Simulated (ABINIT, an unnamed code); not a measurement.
# BaF2 (Frankdicksonite): changed settings of a GW run in ABINIT

Aim: change inputs of a GW run on BaF2 (Frankdicksonite) and see what moves.

Main program and level: ABINIT 10.8.3; LDA and many-body steps on it, plane waves.

**1. The structure**

Symmetry: Fm-3m, No. 225, cubic system. The conventional cell has a = 6.200 Å, b = 6.200 Å, c = 6.200 Å, α = 90.00°, β = 90.00°, γ = 90.00°. Nearest to Ba lie 8 F at 2.68 Å. Nearest to F lie 4 Ba at 2.68 Å. Farther neighbours and most contacts between anions are not listed.

The cell and positions come from the Crystallography Open Database and are kept as given unless a step says otherwise. Spin-orbit coupling is left out unless a step names it.

**2. Screening, 4×4×4 mesh, 67 bands, screening to 114.3 eV**

This step: ABINIT 10.8.3; RPA screening on LDA, plane waves, norm-conserving pseudopotentials.

The RPA dielectric matrix is built and inverted for each q.

File run.abi:

```
acell 3*1.0 Angstrom
rprim 
  0.000000000000 3.100050000000 3.100050000000
  3.100050000000 0.000000000000 3.100050000000
  3.100050000000 3.100050000000 0.000000000000
ntypat 2
znucl 56 9
natom 3
typat 1 2 2
xred 
  0.000000000000 0.000000000000 0.000000000000
  0.250000000000 0.250000000000 0.250000000000
  0.750000000000 0.750000000000 0.750000000000
pp_dirpath "pseudos"
pseudos "Ba.upf, F.upf"
ecut 36
ngkpt 4 4 4
nshiftk 1
shiftk 0 0 0
kptopt 1
chksymbreak 0
istwfk *1
occopt 1
irdwfk 1
optdriver 3
nband 67
ecuteps 4.2
inclvkb 2
awtr 1
symchi 1
indata_prefix "in"
outdata_prefix "out"
tmpdata_prefix "tmp"
```

Launch:

```bash
$ OMP_NUM_THREADS=1 mpirun -n 4 abinit run.abi > log
```

The log of the run:

```text
.Version 10.8.3 of ABINIT. v10.8.2 released Aug 2026.

 Symmetries : space group Fm -3 m (#225); Bravais cF (face-center cubic)
[... echo of the input left out ...]
== DATASET  1 ==================================================================
-   mpi_nproc: 4, omp_nthreads: 1 (-1 if OMP is not activated)

--- !DatasetInfo
iteration_state: {dtset: 1, }
dimensions: {natom: 3, nkpt: 8, mband: 67, nsppol: 1, nspinor: 1, nspden: 1, mpw: 4184, }
cutoff_energies: {ecut:  36.0, pawecutdg:  -1.0, }
electrons: {nelect:   2.40000000E+01, charge:   0.00000000E+00, occopt:   1.00000000E+00, tsmear:   1.00000000E-02, }

 SCREENING: Calculation of the susceptibility and dielectric matrices

 Based on a program developped by R.W. Godby, V. Olevano, G. Onida, and L. Reining.
 Incorporated in ABINIT by V. Olevano, G.-M. Rignanese, and M. Torrent.
.Using double precision arithmetic ; gwpc =  8

[... cell and pseudopotentials left out ...]
--------------------------------------------------------------------------------

 ==== K-mesh for the wavefunctions ====
 Number of points in the irreducible wedge :     8
[... list of points left out ...]
 Together with 48 symmetry operations and time-reversal symmetry
 yields    64 points in the full Brillouin Zone.

 ==== Q-mesh for the screening function ====
 Number of points in the irreducible wedge :     8
[... list of points left out ...]
 Together with 48 symmetry operations and time-reversal symmetry
 yields    64 points in the full Brillouin Zone.

 setmesh: FFT mesh size selected  =    30x   30x   30
          total number of points  =        27000

 vcoul_init : cutoff-mode = AUXILIARY_FUNCTION
 q-points for optical limit:   1
     1)      0.000010    0.000020    0.000030

- screening: taking advantage of time-reversal symmetry
- Maximum band index for partially occupied states nbvw = 12
- Remaining bands to be divided among processors   nbcw = 55
- Number of bands treated by each node ~13

 Number of electrons calculated from density =   24.0000; Expected =   24.0000
 average of density, n =  0.059687
 r_s =    1.5874
 omega_plasma =   23.5665 [eV]

 calculating chi0 at frequencies [eV] :
  1    0.000000E+00    0.000000E+00
  2    0.000000E+00    2.356649E+01

--------------------------------------------------------------------------------
  q-point number  1        q = ( 0.000000, 0.000000, 0.000000) [r.l.u.]
--------------------------------------------------------------------------------
[... chi0 elements left out ...]
 For q-point:  0.000010 0.000020 0.000030
  dielectric constant =   2.3053
  dielectric constant without local fields =   2.5649

  Average fulfillment of the sum rule on Im[epsilon] for q-point    1 :     52.78  [%]
[... wings left out ...]
  q-point number  2        q = ( 0.250000, 0.000000, 0.000000) [r.l.u.]
--------------------------------------------------------------------------------
[... chi0 elements left out ...]
  Average fulfillment of the sum rule on Im[epsilon] for q-point    2 :     67.39  [%]

 [... 6 further q-points ...]
```

The job ended after 14 s (4 MPI ranks of Arm Neoverse V2, shared host; peak memory 0.78 GiB).

This step gave:

| Quantity | Value |
| --- | --- |
| ε∞ with local fields, on this mesh, along the program's q direction | 2.305 |
| the same without local fields | 2.565 |
| plasma frequency | 23.57 eV |
| plane waves in the screening matrix | 169 |

Local fields lower ε∞ by 10 %.

**3. Base**

The self-energy is evaluated for the states that the input lists, and the levels follow from it, in one-shot runs by the linearised quasiparticle equation.

This step: G0W0 on LDA, plane waves, norm-conserving pseudopotentials.

Edit run.abi of step 2 so:

```diff
@@ -24,8 +24,17 @@
 irdwfk 1
-optdriver 3
+optdriver 4
 nband 67
+gwcalctyp 0
+ecutsigx 36
+symsigma 1
+nkptgw 2
+kptgw 
+  -0.2500000000 0.2500000000 0.0000000000
+  0.0000000000 0.0000000000 0.0000000000
+bdgw 
+  11 14
+  10 15
 ecuteps 4.2
-inclvkb 2
-awtr 1
-symchi 1
+irdscr 1
+ppmodel 1
 indata_prefix "in"
```

The log of the run:

```text
.Version 10.8.3 of ABINIT. v10.8.2 released Aug 2026.

 Symmetries : space group Fm -3 m (#225); Bravais cF (face-center cubic)
[... echo of the input left out ...]
== DATASET  1 ==================================================================
-   mpi_nproc: 4, omp_nthreads: 1 (-1 if OMP is not activated)

--- !DatasetInfo
iteration_state: {dtset: 1, }
dimensions: {natom: 3, nkpt: 8, mband: 67, nsppol: 1, nspinor: 1, nspden: 1, mpw: 4184, }
cutoff_energies: {ecut:  36.0, pawecutdg:  -1.0, }
electrons: {nelect:   2.40000000E+01, charge:   0.00000000E+00, occopt:   1.00000000E+00, tsmear:   1.00000000E-02, }

 SIGMA: Calculation of the GW corrections

 Based on a program developped by R.W. Godby, V. Olevano, G. Onida, and L. Reining.
 Incorporated in ABINIT by V. Olevano, G.-M. Rignanese, and M. Torrent.
.Using double precision arithmetic ; gwpc =  8

[... cell and pseudopotentials left out ...]
--------------------------------------------------------------------------------

 ==== K-mesh for the wavefunctions ====
 Number of points in the irreducible wedge :     8
[... list of points left out ...]
 Together with 48 symmetry operations and time-reversal symmetry
 yields    64 points in the full Brillouin Zone.

 ==== Q-mesh for screening function ====
 Number of points in the irreducible wedge :     8
[... list of points left out ...]
 Together with 48 symmetry operations and time-reversal symmetry
 yields    64 points in the full Brillouin Zone.

 vcoul_init : cutoff-mode = AUXILIARY_FUNCTION
 q-points for optical limit:   1
     1)      0.000010    0.000020    0.000030
 setmesh: FFT mesh size selected  =    45x   45x   45
          total number of points  =        91125

 Number of electrons calculated from density =   24.0000; Expected =   24.0000
 average of density, n =  0.059687
 r_s =    1.5874
 omega_plasma =   23.5665 [eV]

 === KS Band Gaps ===
  >>>> For spin  1
   Minimum direct gap =   6.5262 [eV], located at k-point      :   0.0000  0.0000  0.0000
   Fundamental gap    =   6.4328 [eV], Top of valence bands at :  -0.2500  0.2500  0.0000
                                       Bottom of conduction at :   0.0000  0.0000  0.0000
 SIGMA fundamental parameters:
 PLASMON POLE MODEL  1
 number of plane-waves for SigmaX                 4111
 number of plane-waves for SigmaC and W            169
 number of plane-waves for wavefunctions          4111
 number of bands                                    67
 number of independent spin polarizations            1
 number of spinorial components                      1
 number of k-points in IBZ                           8
 number of q-points in IBZ                           8
 number of symmetry operations                      48
 number of k-points in BZ                           64
 number of q-points in BZ                           64
 number of frequencies for dSigma/dE                 9
 frequency step for dSigma/dE [eV]                0.25
 number of omega for Sigma on real axis              0
 max omega for Sigma on real axis  [eV]           0.00
 zcut for avoiding poles [eV]                     0.10

 EPSILON^-1 parameters (SCR file):
 dimension of the eps^-1 matrix on file            169
 dimension of the eps^-1 matrix used               169
 number of plane-waves for wavefunctions          4111
 number of bands                                    67
 number of q-points in IBZ                           8
 number of frequencies                               2
 number of real frequencies                          1
 number of imag frequencies                          1

 matrix elements of self-energy operator (all in [eV])

 Perturbative Calculation

--- !SelfEnergy_ee
iteration_state: {dtset: 1, }
kpoint     : [  -0.250,    0.250,    0.000, ]
spin       : 1
KS_gap     :    7.952
QP_gap     :   11.347
Delta_QP_KS:    3.394
data: !SigmaeeData |
     Band     E0 <VxcDFT>   SigX SigC(E0)      Z dSigC/dE  Sig(E)    E-E0       E
       11   0.027 -20.900 -28.314   5.099   0.796  -0.257 -22.742  -1.842  -1.816
       12   0.362 -21.879 -29.440   5.295   0.793  -0.262 -23.675  -1.796  -1.434
       13   8.314  -9.179  -4.586  -2.777   0.880  -0.136  -7.580   1.598   9.913
       14   9.478 -10.695  -5.439  -2.981   0.872  -0.147  -8.711   1.984  11.462

--- !SelfEnergy_ee
iteration_state: {dtset: 1, }
kpoint     : [   0.000,    0.000,    0.000, ]
spin       : 1
KS_gap     :    6.526
QP_gap     :    9.751
Delta_QP_KS:    3.225
data: !SigmaeeData |
     Band     E0 <VxcDFT>   SigX SigC(E0)      Z dSigC/dE  Sig(E)    E-E0       E
       10   0.269 -21.697 -29.313   5.323   0.792  -0.263 -23.513  -1.816  -1.548
       11   0.269 -21.697 -29.313   5.323   0.792  -0.263 -23.513  -1.816  -1.548
       12   0.269 -21.697 -29.313   5.323   0.792  -0.263 -23.513  -1.816  -1.548
       13   6.795  -8.260  -3.797  -2.878   0.889  -0.125  -6.851   1.409   8.203
       14   9.513 -10.139  -4.705  -3.137   0.877  -0.140  -8.124   2.015  11.528
       15   9.513 -10.139  -4.705  -3.137   0.877  -0.140  -8.124   2.015  11.528

== END DATASET(S) ==============================================================
================================================================================

 -outvars: echo values of variables after computation  --------
           etotal      0.0000000000E+00
            nband          67
             nkpt           8
          spgroup         225
 [... the other variables as echoed above ...]

 Calculation completed.
```

Wall time 6.1 s (4 MPI ranks); peak memory 0.7 GiB; 24 s of CPU time.

This step gave:

```
G0W0 gap on the points computed              : 9.637 eV
starting gap on the mesh                     : 6.433 eV
k of the valence top                         : -0.25, 0.25, 0
k of the conduction bottom                   : 0, 0, 0
Z at the valence top                         : 0.793
Z at the conduction bottom                   : 0.889
least direct G0W0 gap on the computed points : 9.751 eV
```

The gap on the mesh goes from 6.43 eV to 9.64 eV, a correction of +3.20 eV.

**4. Screening cutoff above the file's**

Edit run.abi of step 3 so:

```diff
@@ -36,3 +36,3 @@
   10 15
-ecuteps 4.2
+ecuteps 16.8
 irdscr 1
```

The log of the run:

```text
.Version 10.8.3 of ABINIT. v10.8.2 released Aug 2026.

 Symmetries : space group Fm -3 m (#225); Bravais cF (face-center cubic)
[... echo of the input left out ...]
== DATASET  1 ==================================================================
-   mpi_nproc: 4, omp_nthreads: 1 (-1 if OMP is not activated)

--- !DatasetInfo
iteration_state: {dtset: 1, }
dimensions: {natom: 3, nkpt: 8, mband: 67, nsppol: 1, nspinor: 1, nspden: 1, mpw: 4184, }
cutoff_energies: {ecut:  36.0, pawecutdg:  -1.0, }
electrons: {nelect:   2.40000000E+01, charge:   0.00000000E+00, occopt:   1.00000000E+00, tsmear:   1.00000000E-02, }

 SIGMA: Calculation of the GW corrections

 Based on a program developped by R.W. Godby, V. Olevano, G. Onida, and L. Reining.
 Incorporated in ABINIT by V. Olevano, G.-M. Rignanese, and M. Torrent.
.Using double precision arithmetic ; gwpc =  8

[... cell and pseudopotentials left out ...]
--------------------------------------------------------------------------------

 ==== K-mesh for the wavefunctions ====
 Number of points in the irreducible wedge :     8
[... list of points left out ...]
 Together with 48 symmetry operations and time-reversal symmetry
 yields    64 points in the full Brillouin Zone.

 ==== Q-mesh for screening function ====
 Number of points in the irreducible wedge :     8
[... list of points left out ...]
 Together with 48 symmetry operations and time-reversal symmetry
 yields    64 points in the full Brillouin Zone.

 vcoul_init : cutoff-mode = AUXILIARY_FUNCTION
 q-points for optical limit:   1
     1)      0.000010    0.000020    0.000030
 setmesh: FFT mesh size selected  =    45x   45x   45
          total number of points  =        91125

 Number of electrons calculated from density =   24.0000; Expected =   24.0000
[...]
number of omega for Sigma on real axis              0
 max omega for Sigma on real axis  [eV]           0.00
 zcut for avoiding poles [eV]                     0.10

 EPSILON^-1 parameters (SCR file):
 dimension of the eps^-1 matrix on file            169
 dimension of the eps^-1 matrix used               169
 number of plane-waves for wavefunctions          4111
 number of bands                                    67
 number of q-points in IBZ                           8
 number of frequencies                               2
 number of real frequencies                          1
 number of imag frequencies                          1

 matrix elements of self-energy operator (all in [eV])

 Perturbative Calculation

--- !SelfEnergy_ee
iteration_state: {dtset: 1, }
kpoint     : [  -0.250,    0.250,    0.000, ]
spin       : 1
KS_gap     :    7.952
QP_gap     :   11.347
Delta_QP_KS:    3.394
data: !SigmaeeData |
     Band     E0 <VxcDFT>   SigX SigC(E0)      Z dSigC/dE  Sig(E)    E-E0       E
       11   0.027 -20.900 -28.314   5.099   0.796  -0.257 -22.742  -1.842  -1.816
       12   0.362 -21.879 -29.440   5.295   0.793  -0.262 -23.675  -1.796  -1.434
       13   8.314  -9.179  -4.586  -2.777   0.880  -0.136  -7.580   1.598   9.913
[...]
--- !SelfEnergy_ee
iteration_state: {dtset: 1, }
kpoint     : [   0.000,    0.000,    0.000, ]
spin       : 1
KS_gap     :    6.526
QP_gap     :    9.751
Delta_QP_KS:    3.225
data: !SigmaeeData |
     Band     E0 <VxcDFT>   SigX SigC(E0)      Z dSigC/dE  Sig(E)    E-E0       E
[...]
14   9.513 -10.139  -4.705  -3.137   0.877  -0.140  -8.124   2.015  11.528
       15   9.513 -10.139  -4.705  -3.137   0.877  -0.140  -8.124   2.015  11.528

== END DATASET(S) ==============================================================
================================================================================

 -outvars: echo values of variables after computation  --------
           etotal      0.0000000000E+00
            nband          67
             nkpt           8
          spgroup         225
 [... the other variables as echoed above ...]

 Calculation completed.
```

It took 6.1 s on 4 MPI ranks; peak memory 0.7 GiB.

The run ended normally, though the input holds a fault or crude settings.

The fault put into this input: screening cutoff above the file's. It printed a gap of 9.64 eV, the value of the sound run: the program fell back on what its files hold, so an unchanged gap is no proof of convergence.

**5. The runs together**

Times are wall times on 4 MPI ranks of Arm Neoverse V2, shared host, good to a factor of about two. A run's time includes the screening step that it read.

```tsv
run	mesh	bands	screening cutoff (eV)	DFT gap (eV)	gap on the mesh (eV)	direct (eV)	ε∞ used	time
base	4×4×4	67	114.3	6.433	9.637	9.751	2.31	20 s
```

**6. Results**

```
base         : 9.637 eV
known limits : not at the basis limit; no spin-orbit coupling
```

**Reading.** Bands and cutoff are finite, so the gap is not at the basis limit. The miss can reach some tenths of an eV and take either sign; the mesh is an error of its own. In the G0W0 run levels were corrected at 2 k points alone, so a gap called «on the mesh» is the least over those, and an edge elsewhere would be missed. The many-body steps are scalar-relativistic: spin-orbit coupling is not in them.

[Paths, hosts, dates, memory and timing lines, banners, echoed tables and standing remarks are left out of the program output.]

[Logs are printed without paths, hosts, clocks, repeated set-up lines and the standing remarks that a program may print on its own settings, such as how far it seeks lower states.]

[Runs of the session that timed out or met a known fault of the program may be left out.]

[Hosts, paths, dates, database ids (printed as entryN), source tags and the programs' standing remarks are cut or masked in the printed files.]

[G0W0 gaps are taken among the corrected bands and points alone; a level outside them can change the order at an edge.]

[Where the unnamed code stands beside ABINIT at settings called matched, ABINIT's density can come from a denser mesh and the files from another edition; pairs whose starting gaps differed by over 0.03 eV were left out, so agreement reads better than it is.]
